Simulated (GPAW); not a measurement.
# Magnetic state of SrFe2As2 from several starts

Aim: find out whether SrFe2As2 carries moments, and which collinear order costs least.

Main program and level: GPAW 26.7.0; PBE; plane waves with GPAW's PAW setups, scalar-relativistic.

**Measured values to reproduce.**

“The magnetic form factor of iron in SrFe2As2” (2010, arxiv:1001.3658) quotes from earlier work for SrFe2As2, orthorhombic antiferromagnetic (bulk crystal): moment (ordered moment per Fe, earlier neutron study (ref 7)) 0.94 ± 0.04 μB [literature value from another sample; passage describes it as powder diffraction, not …].

## 1. Set-up

Symmetry: Fmmm, No. 69, orthorhombic system. The conventional cell has a = 5.518 Å, b = 5.578 Å, c = 12.296 Å, α = 90.00°, β = 90.00°, γ = 90.00°. Nearest to Sr lie 8 As at 3.24 to 3.27 Å. Nearest to Fe lie 4 As at 2.39 Å. Nearest to As lie 4 Fe at 2.39 Å and 4 Sr at 3.24 to 3.27 Å. Farther neighbours are not listed.

## 2. Start 1: ferro ++

Parallel moments need no larger cell; this start tests for a ferromagnetic state only.

order1.py

```python
import json
import numpy as np
from ase import Atoms
from ase.parallel import paropen, parprint
from gpaw import GPAW

atoms = Atoms(['Sr', 'Fe', 'Fe', 'As', 'As'],
    cell=[[0.0, 2.78915, 6.14825],
         [2.75875, 0.0, 6.14825],
         [2.75875, 2.78915, 0.0]],
    scaled_positions=[[0.0, 0.0, 0.0],
         [0.75, 0.75, 0.75],
         [0.25, 0.25, 0.25],
         [0.3612, 0.3612, 0.6388],
         [0.6388, 0.6388, 0.3612]],
    pbc=True,
    magmoms=[0.0, 2.8, 2.8, 0.0, 0.0])
atoms.calc = GPAW(mode={'name': 'pw', 'ecut': 550},
    xc='PBE',
    kpts={'size': (10, 10, 10), 'gamma': True},
    occupations={'name': 'fermi-dirac', 'width': 0.1},
    convergence={'density': 1e-05, 'energy': 1e-05},
    maxiter=200,
    symmetry={'tolerance': 1e-4},
    txt='order1.txt')
e = atoms.get_potential_energy(force_consistent=True)
res = {'free_energy': e, 'energy_sigma0': atoms.get_potential_energy(), 'fermi_energy': atoms.calc.get_fermi_level()}
res['moments'] = atoms.get_magnetic_moments().tolist()
res['total'] = atoms.get_magnetic_moment()
parprint('site moments (muB):', np.round(res['moments'], 3))
parprint(f"total moment: {res['total']:.3f} muB")
parprint(f'free energy: {e:.6f} eV')
atoms.calc.write('order1.gpw')
n = atoms.calc.get_pseudo_density()
up, down = (atoms.calc.get_pseudo_density(spin=i) for i in (0, 1))
np.savez('grids.npz', density=n, spin=up - down)
with paropen('results.json', 'w') as f:
    json.dump(res, f)
```

Run with:

```console
OMP_NUM_THREADS=1 mpirun -n 4 gpaw python order1.py > order1.log
```

This order needs a doubled cell of 10 atoms. Its mesh is chosen so that both cells sample the same points.

order2.py

```python
import json
import numpy as np
from ase import Atoms
from ase.parallel import paropen, parprint
from gpaw import GPAW

atoms = Atoms(['Sr', 'Sr', 'Fe', 'Fe', 'Fe', 'Fe', 'As', 'As', 'As', 'As'],
    cell=[[0.0, 5.5783, 12.2965],
         [2.75875, 0.0, 6.14825],
         [2.75875, 5.5783, 6.14825]],
    scaled_positions=[[0.0, 0.0, 0.0],
         [0.5, 0.0, 0.0],
         [0.0, 0.75, 0.75],
         [0.5, 0.75, 0.75],
         [0.0, 0.25, 0.25],
         [0.5, 0.25, 0.25],
         [0.8612, 0.3612, 0.6388],
         [0.3612, 0.3612, 0.6388],
         [0.1388, 0.6388, 0.3612],
         [0.6388, 0.6388, 0.3612]],
    pbc=True,
    magmoms=[0.0, 0.0, 2.8, -2.8, -2.8, 2.8, 0.0, 0.0, 0.0, 0.0])
atoms.calc = GPAW(mode={'name': 'pw', 'ecut': 550},
    xc='PBE',
    kpts={'size': (5, 10, 10), 'gamma': True},
    occupations={'name': 'fermi-dirac', 'width': 0.1},
    convergence={'density': 1e-05, 'energy': 1e-05},
    maxiter=200,
    symmetry={'tolerance': 1e-4},
    txt='order2.txt')
e = atoms.get_potential_energy(force_consistent=True)
res = {'free_energy': e, 'energy_sigma0': atoms.get_potential_energy(), 'fermi_energy': atoms.calc.get_fermi_level()}
res['moments'] = atoms.get_magnetic_moments().tolist()
res['total'] = atoms.get_magnetic_moment()
parprint('site moments (muB):', np.round(res['moments'], 3))
parprint(f"total moment: {res['total']:.3f} muB")
parprint(f'free energy: {e:.6f} eV')
atoms.calc.write('order2.gpw')
n = atoms.calc.get_pseudo_density()
up, down = (atoms.calc.get_pseudo_density(spin=i) for i in (0, 1))
np.savez('grids.npz', density=n, spin=up - down)
with paropen('results.json', 'w') as f:
    json.dump(res, f)
```

nospin.py

```python
import json
import numpy as np
from ase import Atoms
from ase.parallel import paropen, parprint
from gpaw import GPAW

atoms = Atoms(['Sr', 'Fe', 'Fe', 'As', 'As'],
    cell=[[0.0, 2.78915, 6.14825],
         [2.75875, 0.0, 6.14825],
         [2.75875, 2.78915, 0.0]],
    scaled_positions=[[0.0, 0.0, 0.0],
         [0.75, 0.75, 0.75],
         [0.25, 0.25, 0.25],
         [0.3612, 0.3612, 0.6388],
         [0.6388, 0.6388, 0.3612]],
    pbc=True)
atoms.calc = GPAW(mode={'name': 'pw', 'ecut': 550},
    xc='PBE',
    kpts={'size': (10, 10, 10), 'gamma': True},
    occupations={'name': 'fermi-dirac', 'width': 0.1},
    convergence={'density': 1e-05, 'energy': 1e-05},
    maxiter=200,
    symmetry={'tolerance': 1e-4},
    txt='nospin.txt')
e = atoms.get_potential_energy(force_consistent=True)
res = {'free_energy': e, 'energy_sigma0': atoms.get_potential_energy(), 'fermi_energy': atoms.calc.get_fermi_level()}
parprint(f'free energy: {e:.6f} eV')
atoms.calc.write('nospin.gpw')
with paropen('results.json', 'w') as f:
    json.dump(res, f)
```

**Question.** What will these runs give for the largest site moment and next state?

Opposed moments of equal size cancel, so the cell has no net moment. Symmetry leaves 3 kinds of site among the 10 atoms, and equivalent atoms carry values of equal size. The lowest state found is antiferromagnetic, reached from the start antiferro q=(1/2,0,1/2) +--+, with moments up to 1.94 μB.

| Quantity | Value |
| --- | --- |
| lowest state found | antiferromagnetic (started as antiferro q=(1/2,0,1/2) +--+) |
| largest site moment | 1.94 μB |
| next state | ferromagnetic, 119 meV a seeded atom higher |
| energy gained by spin polarisation | 134 meV a seeded atom |

The next state costs 119 meV a seeded atom. This is the lowest of 3 finished starts, no proof of the ground state. Computed site moments are spin alone, inside the augmentation sphere; measured ones also hold the orbital part and what lies outside the sphere, and fluctuations can lower them.

Computed beside measured:

```
        quantity  measured              PBE
moment (Fe) (μB)      0.94  1.94 (+106.3 %)
```

Measured values from arxiv:1001.3658 (2010).

How well it matches: The moment is off by +106.3 %. No cell relaxation is part of this session.

Wall times in the study that this comes from, which may hold more runs than are used here (GPAW, whole script, PBE, SrFe2As2, cutoff 550 eV), all on 4 MPI ranks of Arm Neoverse V1, shared host:

| atoms | k-mesh | runs | wall time |
| --- | --- | --- | --- |
| 5 | 10×10×10 | 2 | 2.4 to 11 min each |
| 10 | 5×10×10 | 1 | 76 min |

[Logs and program files are shortened in this print: banners, set-up blocks, solver, clock and traceback lines can be left out without a mark of their own.]

[Logs are printed without paths, hosts, clocks, repeated set-up lines and the standing remarks that a program may print on its own settings, such as how far it seeks lower states.]

[Hosts, paths, dates, database ids (printed as entryN), source tags and the programs' standing remarks are cut or masked in the printed files.]

[Where a cell is said to come from a database of computed structures, the database is the Materials Project.]
